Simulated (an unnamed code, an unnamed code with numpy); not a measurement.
# ZnCdSe2: band edges against volume, part 4 of 4

How does the volume move the gap of ZnCdSe2? The cell was relaxed beforehand at this level; its volume lies 5.9 % under that of the starting entry.

unnamed code; DFT PBEsol, scalar-relativistic, plane waves, PAW.

So far, gap on the ground-state mesh (eV): step 2 (tight relaxation) 0.629; step 5 (curvature at the band edges, V/V0 1.06) 0.505; step 8 (curvature at the band edges, V/V0 1.03) 0.566; step 11 (effective masses, V/V0 0.97) 0.694; step 14 (effective masses, V/V0 0.94) 0.761.

### Step 16. Bands over the whole zone, V/V0 0.9

input.yaml reads:

```yaml
crystal:
  lattice:
    - [1.9866444533, 1.1469897099, 6.6202505883]
    - [-1.9866444533, 1.1469897099, 6.6202505883]
    - [0.0, -2.2939794198, 6.6202505883]
  atoms:
    - { symbol: Zn, position: [0.5012753616, 0.5012753616, 0.5012753616] }
    - { symbol: Cd, position: [0.9967022107, 0.9967022107, 0.9967022107] }
    - { symbol: Se, position: [0.8694138933, 0.8694138933, 0.8694138933] }
    - { symbol: Se, position: [0.3826085342, 0.3826085342, 0.3826085342] }
kpoints:
  mp_grid: { grid: [12, 12, 12] }
  band_path:
    path:
      - [[0.0, 0.0, 0.0], [-0.5, -0.5, -0.5], [-0.5, -0.18667813, -0.81332187]]
      - [[-0.18667813, 0.18667813, -0.5], [0.0, 0.0, -0.5], [0.0, 0.0, 0.0], [0.0, 0.34333907, -0.34333907]]
      - [[-0.34333907, 0.0, -0.65666093], [-0.5, 0.0, -0.5], [0.0, 0.0, 0.0]]
    npoints: 8
hamiltonian:
  xc: pbesol
scf:
  occupations: { method: gaussian, width: 0.01 }
  n_extra_bands: 10
output:
  eigenvalues: true
  boltztrap: { nscf_kmesh: [12, 12, 12] }
checkpoint:
  read: start.run
  write: ck
  compress: false
  write_wavefunctions: false
  write_every: 100000
```

Launch:

```console
$ dft run input.yaml --threads 4 --pin off --max-ram 8192MiB --backend cpu --events-out ev --progress --plain --runs-dir out
```

Numbers of over 12 decimals in the logs are rounded to 6 here.

Output:

```text
[...]
Crystal: 4 atoms, lattice volume = 90.512 Å³
Basis set: ecut = 420 eV, 1775 PW (Γ), FFT grids on a1−a3, a2−a3, a3
Bands: 42, of which v1, the nominal top of the filled ones, is band 32 counted from 1 (31 counted from 0)
Symmetry: 6 space group operations
[...]
k-points: 189 of 1728 (time reversal used)
[...]
--- Band table (eV; the first three rows and the last of 189) ---
  k-point 0: bands = [... 28 lower, 7.7157, 8.6362, 8.9413, 8.9413, 9.7948, 11.5077, 14.4032, 14.4640, ... 6 higher]
  k-point 1: bands = [... 28 lower, 7.6300, 8.2695, 8.6199, 8.8206, 10.4225, 11.8812, 14.2391, 14.5870, ... 6 higher]
  k-point 2: bands = [... 28 lower, 7.2946, 7.4105, 8.3826, 8.5152, 11.2575, 12.5388, 13.9223, 14.5189, ... 6 higher]
  k-point 188: bands = [... 28 lower, 7.9276, 7.9276, 8.6377, 8.6377, 11.0539, 11.9815, 14.1402, 14.7712, ... 6 higher]
[key lines of the parts left out:]
SCF converged after 3 iterations
Free energy (F): -22315.551654 eV
Fermi energy:    9.368098 eV
```

It took 21 s on 4 threads of Intel Xeon Platinum 8559C (Emerald Rapids), shared host; peak memory 0.81 GiB.

Electronic bands along the path, in eV, zero at the Fermi level of the run; v1 is the highest filled band, c1 the lowest empty one:

```csv
point,v4,v3,v2,v1,c1,c2,c3,c4
Γ,-1.65,-0.73,-0.43,-0.43,0.43,2.14,5.04,5.10
halfway,-1.56,-1.56,-0.56,-0.56,1.34,2.29,4.84,5.25
T,-1.44,-1.44,-0.73,-0.73,1.69,2.61,4.77,5.40
halfway,-2.90,-2.63,-1.98,-1.56,3.01,3.74,4.04,4.62
H2,-3.99,-3.47,-2.49,-2.38,3.12,3.32,5.05,5.58
jump to H0,-3.99,-3.47,-2.49,-2.38,3.12,3.32,5.05,5.58
halfway,-3.85,-3.49,-2.77,-2.30,4.14,4.24,4.46,5.00
L,-3.38,-3.21,-2.70,-1.89,2.63,3.60,4.55,5.08
halfway,-3.04,-2.23,-1.42,-1.23,2.54,3.37,4.33,5.43
Γ,-1.65,-0.73,-0.43,-0.43,0.43,2.14,5.04,5.10
halfway,-3.44,-2.82,-2.06,-1.02,2.85,4.33,4.66,5.04
S0,-4.12,-3.42,-2.59,-2.35,2.97,4.07,4.46,5.60
jump to S2,-4.12,-3.42,-2.59,-2.35,2.97,4.07,4.46,5.60
halfway,-3.66,-2.87,-2.27,-1.87,2.40,2.81,3.83,4.97
F,-3.08,-3.04,-1.64,-1.38,1.77,2.11,2.94,5.71
halfway,-3.07,-2.43,-1.17,-0.94,1.94,3.17,4.85,5.67
Γ,-1.65,-0.73,-0.43,-0.43,0.43,2.14,5.04,5.10
```

The path shows a direct gap of 0.85 eV (valence top at Γ, conduction bottom at Γ).

### Step 17. Effective masses, V/V0 0.9

input.yaml, the sections that differ from step 16:

```yaml
kpoints:
  mp_grid: { grid: [12, 12, 12] }
output:
  eigenvalues: true
  eigenstates:
    kpoints:
      - [0.0, 0.0, 0.0]
      - [0.002529474, -0.002529474, 0.0]
      - [0.001460393, 0.001460393, -0.002920785]
      - [0.008429165, 0.008429165, 0.008429165]
      - [0.002821262, -0.000755955, -0.002065307]
      - [0.000755955, -0.002821262, 0.002065307]
      - [0.007748928, 0.004171711, 0.00596032]
      - [-0.004171711, -0.007748928, -0.00596032]
      [... 98 more points cut here ...]
# crystal, hamiltonian, scf, checkpoint: as in step 16
```

Output:

```text
[...]
Crystal: 4 atoms, lattice volume = 90.512 Å³
Basis set: ecut = 420 eV, 1775 PW (Γ), FFT grids on a1−a3, a2−a3, a3
Bands: 42, of which v1, the nominal top of the filled ones, is band 32 counted from 1 (31 counted from 0)
Symmetry: 6 space group operations
[...]
k-points: 189 of 1728 (time reversal used)
[...]
--- Band table (eV; the first three rows and the last of 189) ---
  k-point 0: bands = [... 28 lower, 7.7157, 8.6362, 8.9413, 8.9413, 9.7948, 11.5077, 14.4032, 14.4640, ... 6 higher]
  k-point 1: bands = [... 28 lower, 7.6300, 8.2695, 8.6199, 8.8206, 10.4225, 11.8812, 14.2391, 14.5870, ... 6 higher]
  k-point 2: bands = [... 28 lower, 7.2946, 7.4105, 8.3826, 8.5152, 11.2575, 12.5388, 13.9223, 14.5189, ... 6 higher]
  k-point 188: bands = [... 28 lower, 7.9276, 7.9276, 8.6377, 8.6377, 11.0539, 11.9815, 14.1402, 14.7712, ... 6 higher]
[key lines of the parts left out:]
SCF converged after 3 iterations
Free energy (F): -22315.551654 eV
Fermi energy:    9.368098 eV
```

Wall time 15 s (4 threads); peak memory 0.85 GiB; 59 s of CPU time.

Principal masses from central differences at 0.008 and 0.03 1/Å; none where several bands meet, where no mass tensor could be fitted or where the gap at the point is too small for a parabola. Band extrema:

```csv
band,point,k1,k2,k3,valleys in the zone,degeneracy,E - E_VBM (eV),direct gap there (eV),m1 (m_e),m2 (m_e),m3 (m_e),DOS mass of one valley (m_e),conductivity mass (m_e),non-parabolicity (1/eV)
conduction,Γ,0,0,0,1,1,0.8534,0.8534,0.0817,0.0817,0.0924,0.0851,0.085,1
valence,Γ,0,0,0,1,2,0,0.8534,-,-,-,-,-,-
```

At V/V0 = 0.9 the gap is 0.85 eV, from Γ to Γ, against 0.76 eV (Γ to Γ) at 0.94.

### Step 18. Another volume, V/V0 0.85

The next volume of the series.

The cell differs from the one that the last finished run ended in (a 7.006 → 6.835 Å, b 7.006 → 6.835 Å, c 7.006 → 6.835 Å, α 32.9 → 33.3°, β 32.9 → 33.3°, γ 32.9 → 33.3°).

input.yaml reads:

```yaml
crystal:
  lattice:
    - [1.9557807134, 1.1291705214, 6.4513532794]
    - [-1.9557807134, 1.1291705214, 6.4513532794]
    - [0.0, -2.2583410428, 6.4513532794]
  atoms:
    - { symbol: Zn, position: [0.5005948249, 0.5005948249, 0.5005948249] }
    - { symbol: Cd, position: [0.9981002981, 0.9981002981, 0.9981002981] }
    - { symbol: Se, position: [0.8697771916, 0.8697771916, 0.8697771916] }
    - { symbol: Se, position: [0.3815276853, 0.3815276853, 0.3815276853] }
kpoints:
  mp_grid: { grid: [12, 12, 12] }
hamiltonian:
  xc: pbesol
scf:
  occupations: { method: gaussian, width: 0.02 }
output:
  forces: true
  stress: true
  eigenvalues: true
relax:
  adjacent_minimum: "off"
  f_tol: 0.001
  max_steps: 60
  cell: { stress_tol: 0.02, fix: [volume] }
```

Output:

```text
[...]
Crystal: 4 atoms, lattice volume = 85.483 Å³
Basis set: ecut = 420 eV, 1701 PW (Γ), FFT grids on a1−a3, a2−a3, a3, exchange–correlation on 54×54×96 points (8 copies of the dense FFT grid, shifted against one another)
Bands: 39, of which v1, the nominal top of the filled ones, is band 32 counted from 1 (31 counted from 0)
Symmetry: 6 space group operations
[...]
--- Relaxed structure (6 steps of the walk, 6 accepted, 1 SCFs on fresh bases) ---
[...]
cell:  # Å, volume = 85.4834 Å³
    - [1.943192, 1.121902, 6.535213]
    - [-1.943192, 1.121902, 6.535213]
    - [0, -2.243805, 6.535213]
  atoms:
    - { symbol: Zn, position: [0.501456, 0.501456, 0.501456] }
    - { symbol: Cd, position: [0.995786, 0.995786, 0.995786] }
    - { symbol: Se, position: [0.869379, 0.869379, 0.869379] }
    - { symbol: Se, position: [0.383379, 0.383379, 0.383379] }
[key lines of the parts left out:]
SCF converged after 7 iterations
Free energy (F): -22315.228505 eV
Fermi energy:    10.412217 eV
P = ⅓ Tr σ = 13.2819 GPa (132.819 kbar)
```

Wall time 81 s (4 threads); peak memory 0.87 GiB.

The relaxation ends with a largest force component of 1.1e-4 eV/Å.

### Step 19. Band mesh and path, V/V0 0.85

input.yaml reads:

```yaml
crystal:
  lattice:
    - [1.9431919588, 1.1219024005, 6.5352128001]
    - [-1.9431919588, 1.1219024005, 6.5352128001]
    - [0.0, -2.243804801, 6.5352128001]
  atoms:
    - { symbol: Zn, position: [0.5014558547, 0.5014558547, 0.5014558547] }
    - { symbol: Cd, position: [0.9957857523, 0.9957857523, 0.9957857523] }
    - { symbol: Se, position: [0.8693790544, 0.8693790544, 0.8693790544] }
    - { symbol: Se, position: [0.3833793384, 0.3833793384, 0.3833793384] }
kpoints:
  mp_grid: { grid: [12, 12, 12] }
  band_path:
    path:
      - [[0.0, 0.0, 0.0], [-0.5, -0.5, -0.5], [-0.5, -0.18631381, -0.81368619]]
      - [[-0.18631381, 0.18631381, -0.5], [0.0, 0.0, -0.5], [0.0, 0.0, 0.0], [0.0, 0.34315691, -0.34315691]]
      - [[-0.34315691, 0.0, -0.65684309], [-0.5, 0.0, -0.5], [0.0, 0.0, 0.0]]
    npoints: 8
hamiltonian:
  xc: pbesol
scf:
  occupations: { method: gaussian, width: 0.01 }
  n_extra_bands: 10
output:
  eigenvalues: true
  boltztrap: { nscf_kmesh: [12, 12, 12] }
checkpoint:
  read: start.run
  write: ck
  compress: false
  write_wavefunctions: false
  write_every: 100000
```

Output:

```text
[...]
Crystal: 4 atoms, lattice volume = 85.483 Å³
Basis set: ecut = 420 eV, 1713 PW (Γ), FFT grids on a1−a3, a2−a3, a3
Bands: 42, of which v1, the nominal top of the filled ones, is band 32 counted from 1 (31 counted from 0)
Symmetry: 6 space group operations
[...]
k-points: 189 of 1728 (time reversal used)
[...]
--- Band table (eV; the first three rows and the last of 189) ---
  k-point 0: bands = [... 28 lower, 8.5748, 9.5328, 9.9272, 9.9272, 10.8970, 12.5936, 15.2692, 15.3922, ... 6 higher]
  k-point 1: bands = [... 28 lower, 8.4787, 9.2313, 9.5342, 9.7951, 11.5098, 12.9788, 15.1500, 15.4915, ... 6 higher]
  k-point 2: bands = [... 28 lower, 8.2125, 8.2333, 9.2784, 9.4636, 12.3331, 13.6083, 14.8639, 15.4764, ... 6 higher]
  k-point 188: bands = [... 28 lower, 8.8005, 8.8005, 9.5990, 9.5990, 12.1344, 13.1221, 15.0809, 15.6960, ... 6 higher]
[key lines of the parts left out:]
SCF converged after 3 iterations
Free energy (F): -22315.228534 eV
Fermi energy:    10.412114 eV
```

The job ended after 20 s (4 threads; peak memory 0.82 GiB).

The electronic bands at the labelled points (eV, zero at the Fermi level of the run; v1 is the highest filled band, c1 the lowest empty one):

```csv
point,v4,v3,v2,v1,c1,c2,c3,c4
Γ,-1.84,-0.88,-0.48,-0.48,0.48,2.18,4.86,4.98
halfway,-1.74,-1.74,-0.64,-0.64,1.40,2.34,4.71,5.14
T,-1.61,-1.61,-0.81,-0.81,1.72,2.71,4.67,5.28
halfway,-3.25,-2.93,-2.21,-1.71,2.89,3.86,3.92,4.64
H2,-4.39,-3.79,-2.78,-2.66,2.93,3.15,5.07,5.64
jump to H0,-4.39,-3.79,-2.78,-2.66,2.93,3.15,5.07,5.64
halfway,-4.25,-3.83,-3.10,-2.55,4.10,4.22,4.33,4.96
L,-3.74,-3.54,-3.01,-2.06,2.47,3.54,4.51,5.01
halfway,-3.23,-2.48,-1.60,-1.35,2.54,3.29,4.23,5.49
Γ,-1.84,-0.88,-0.48,-0.48,0.48,2.18,4.86,4.98
halfway,-3.69,-3.12,-2.27,-1.17,2.88,4.36,4.58,4.97
S0,-4.53,-3.74,-2.90,-2.62,2.76,4.03,4.28,5.71
jump to S2,-4.53,-3.74,-2.90,-2.62,2.76,4.03,4.28,5.71
halfway,-4.04,-3.21,-2.48,-2.11,2.15,2.78,3.79,4.76
F,-3.40,-3.40,-1.88,-1.51,1.65,1.91,2.81,5.58
halfway,-3.33,-2.69,-1.35,-1.04,1.91,3.09,4.83,5.68
Γ,-1.84,-0.88,-0.48,-0.48,0.48,2.18,4.86,4.98
```

The path shows a direct gap of 0.97 eV (valence top at Γ, conduction bottom at Γ).

### Step 20. Curvature at the band edges, V/V0 0.85

input.yaml, the sections that differ from step 19:

```yaml
kpoints:
  mp_grid: { grid: [12, 12, 12] }
output:
  eigenvalues: true
  eigenstates:
    kpoints:
      - [0.0, 0.0, 0.0]
      - [0.002474149, -0.002474149, 0.0]
      - [0.001428451, 0.001428451, -0.002856901]
      - [0.008320891, 0.008320891, 0.008320891]
      - [0.002759554, -0.00073942, -0.002020134]
      - [0.00073942, -0.002759554, 0.002020134]
      - [0.007633246, 0.004134271, 0.005883759]
      - [-0.004134271, -0.007633246, -0.005883759]
      [... 98 more points cut here ...]
# crystal, hamiltonian, scf, checkpoint: as in step 19
```

Output:

```text
[...]
Crystal: 4 atoms, lattice volume = 85.483 Å³
Basis set: ecut = 420 eV, 1713 PW (Γ), FFT grids on a1−a3, a2−a3, a3
Bands: 42, of which v1, the nominal top of the filled ones, is band 32 counted from 1 (31 counted from 0)
Symmetry: 6 space group operations
[...]
k-points: 189 of 1728 (time reversal used)
[...]
--- Band table (eV; the first three rows and the last of 189) ---
  k-point 0: bands = [... 28 lower, 8.5748, 9.5328, 9.9272, 9.9272, 10.8970, 12.5936, 15.2692, 15.3922, ... 6 higher]
  k-point 1: bands = [... 28 lower, 8.4787, 9.2313, 9.5342, 9.7951, 11.5098, 12.9788, 15.1500, 15.4915, ... 6 higher]
  k-point 2: bands = [... 28 lower, 8.2125, 8.2333, 9.2784, 9.4636, 12.3331, 13.6083, 14.8639, 15.4764, ... 6 higher]
  k-point 188: bands = [... 28 lower, 8.8005, 8.8005, 9.5990, 9.5990, 12.1344, 13.1221, 15.0809, 15.6960, ... 6 higher]
[key lines of the parts left out:]
SCF converged after 3 iterations
Free energy (F): -22315.228534 eV
Fermi energy:    10.412114 eV
```

It took 15 s on 4 threads; peak memory 0.81 GiB.

At V/V0 = 0.85 the gap is 0.97 eV, from Γ to Γ, against 0.85 eV (Γ to Γ) at 0.9.

### Step 21. The series

This step: DFT PBEsol, scalar-relativistic, plane waves, PAW (unnamed code with numpy post-processing).

Series, by row:

```csv
V/V0,pressure (GPa),gap (eV),VBM,CBM,electron conductivity mass (m_e),hole conductivity mass (m_e)
1.06,-2.89,0.505,Γ,Γ,0.0559,0.816
1.03,-1.57,0.5658,Γ,Γ,0.0613,0.783
0.97,1.85,0.6938,Γ,Γ,0.0721,0.722
0.94,4.03,0.7611,Γ,Γ,0.0775,0.694
0.9,7.58,0.8534,Γ,Γ,0.085,0.659
0.85,13.28,0.9698,Γ,Γ,0.094,0.62
```

The gap by pressure:

```csv
pressure (GPa),gap (eV)
-2.89,0.505
-1.57,0.566
1.85,0.694
4.03,0.761
7.58,0.853
13.28,0.970
```

### Step 22. Summary of results

| Item | Value |
| --- | --- |
| V/V0, first and last | 1.06 and 0.85 |
| pressure (GPa), first and last | -2.89 and 13.28 |
| gap (eV), first and last | 0.505 and 0.9698 |
| electron conductivity mass (m_e), first and last | 0.0559 and 0.094 |
| hole conductivity mass (m_e), first and last | 0.816 and 0.62 |

A parabola through the 4 points from -2.9 to 4.0 GPa with the conduction minimum at Γ gives a gap of 0.63 eV and a slope of 38 meV/GPa at zero pressure. The gap opens with pressure over the whole range. A real crystal may change phase within this range. Semilocal functionals usually give gaps that are too small, and light masses that are too light along with them. Spin–orbit coupling is left out, which can shift and split bands of the heavier elements.

[Launcher and loader lines and one remark on files are left out of these logs.]

[Logs are printed without paths, hosts, clocks, repeated set-up lines and the standing remarks that a program may print on its own settings, such as how far it seeks lower states.]

[Hosts, paths, dates, database ids (printed as entryN), source tags and the programs' standing remarks are cut or masked in the printed files.]
